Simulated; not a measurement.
# Calculated records

```json
{"subject": "CaCd (Pm-3m): relaxing the cell for a phonon run", "lattice_ang": [[3.7696, 0.0, 0.0], [0.0, 3.7696, 0.0], [0.0, 0.0, 3.7696]], "atoms": [["Ca", 0.0, 0.0, 0.0], ["Cd", 0.5, 0.5, 0.5]], "method": "DFT PBEsol, scalar-relativistic, plane waves, PAW; PAW set soft_1", "program": "unnamed code", "settings_of_one_run": "cutoff 420 eV, 12×12×12 k-mesh, Methfessel-Paxton occupations, smearing width 0.2 eV, PAW set soft 1", "cost": "3 runs, 7.4 s in all on 4 threads of Arm Neoverse V2, shared host (the runs of this entry)", "notes": "The PAW files were made for PBE and serve the other functionals too.", "results": {"space_group_after_relaxation_within_0p01_a": "Pm-3m", "lattice_constant_a": "3.770 Å", "lattice_constant_b": "3.770 Å", "lattice_constant_c": "3.770 Å", "volume_per_atom": "26.8 Å³"}}
```

[Logs are printed without paths, hosts, clocks, repeated set-up lines and the standing remarks that a program may print on its own settings, such as how far it seeks lower states.]

[Hosts, paths, dates, database ids (printed as entryN), source tags and the programs' standing remarks are cut or masked in the printed files.]
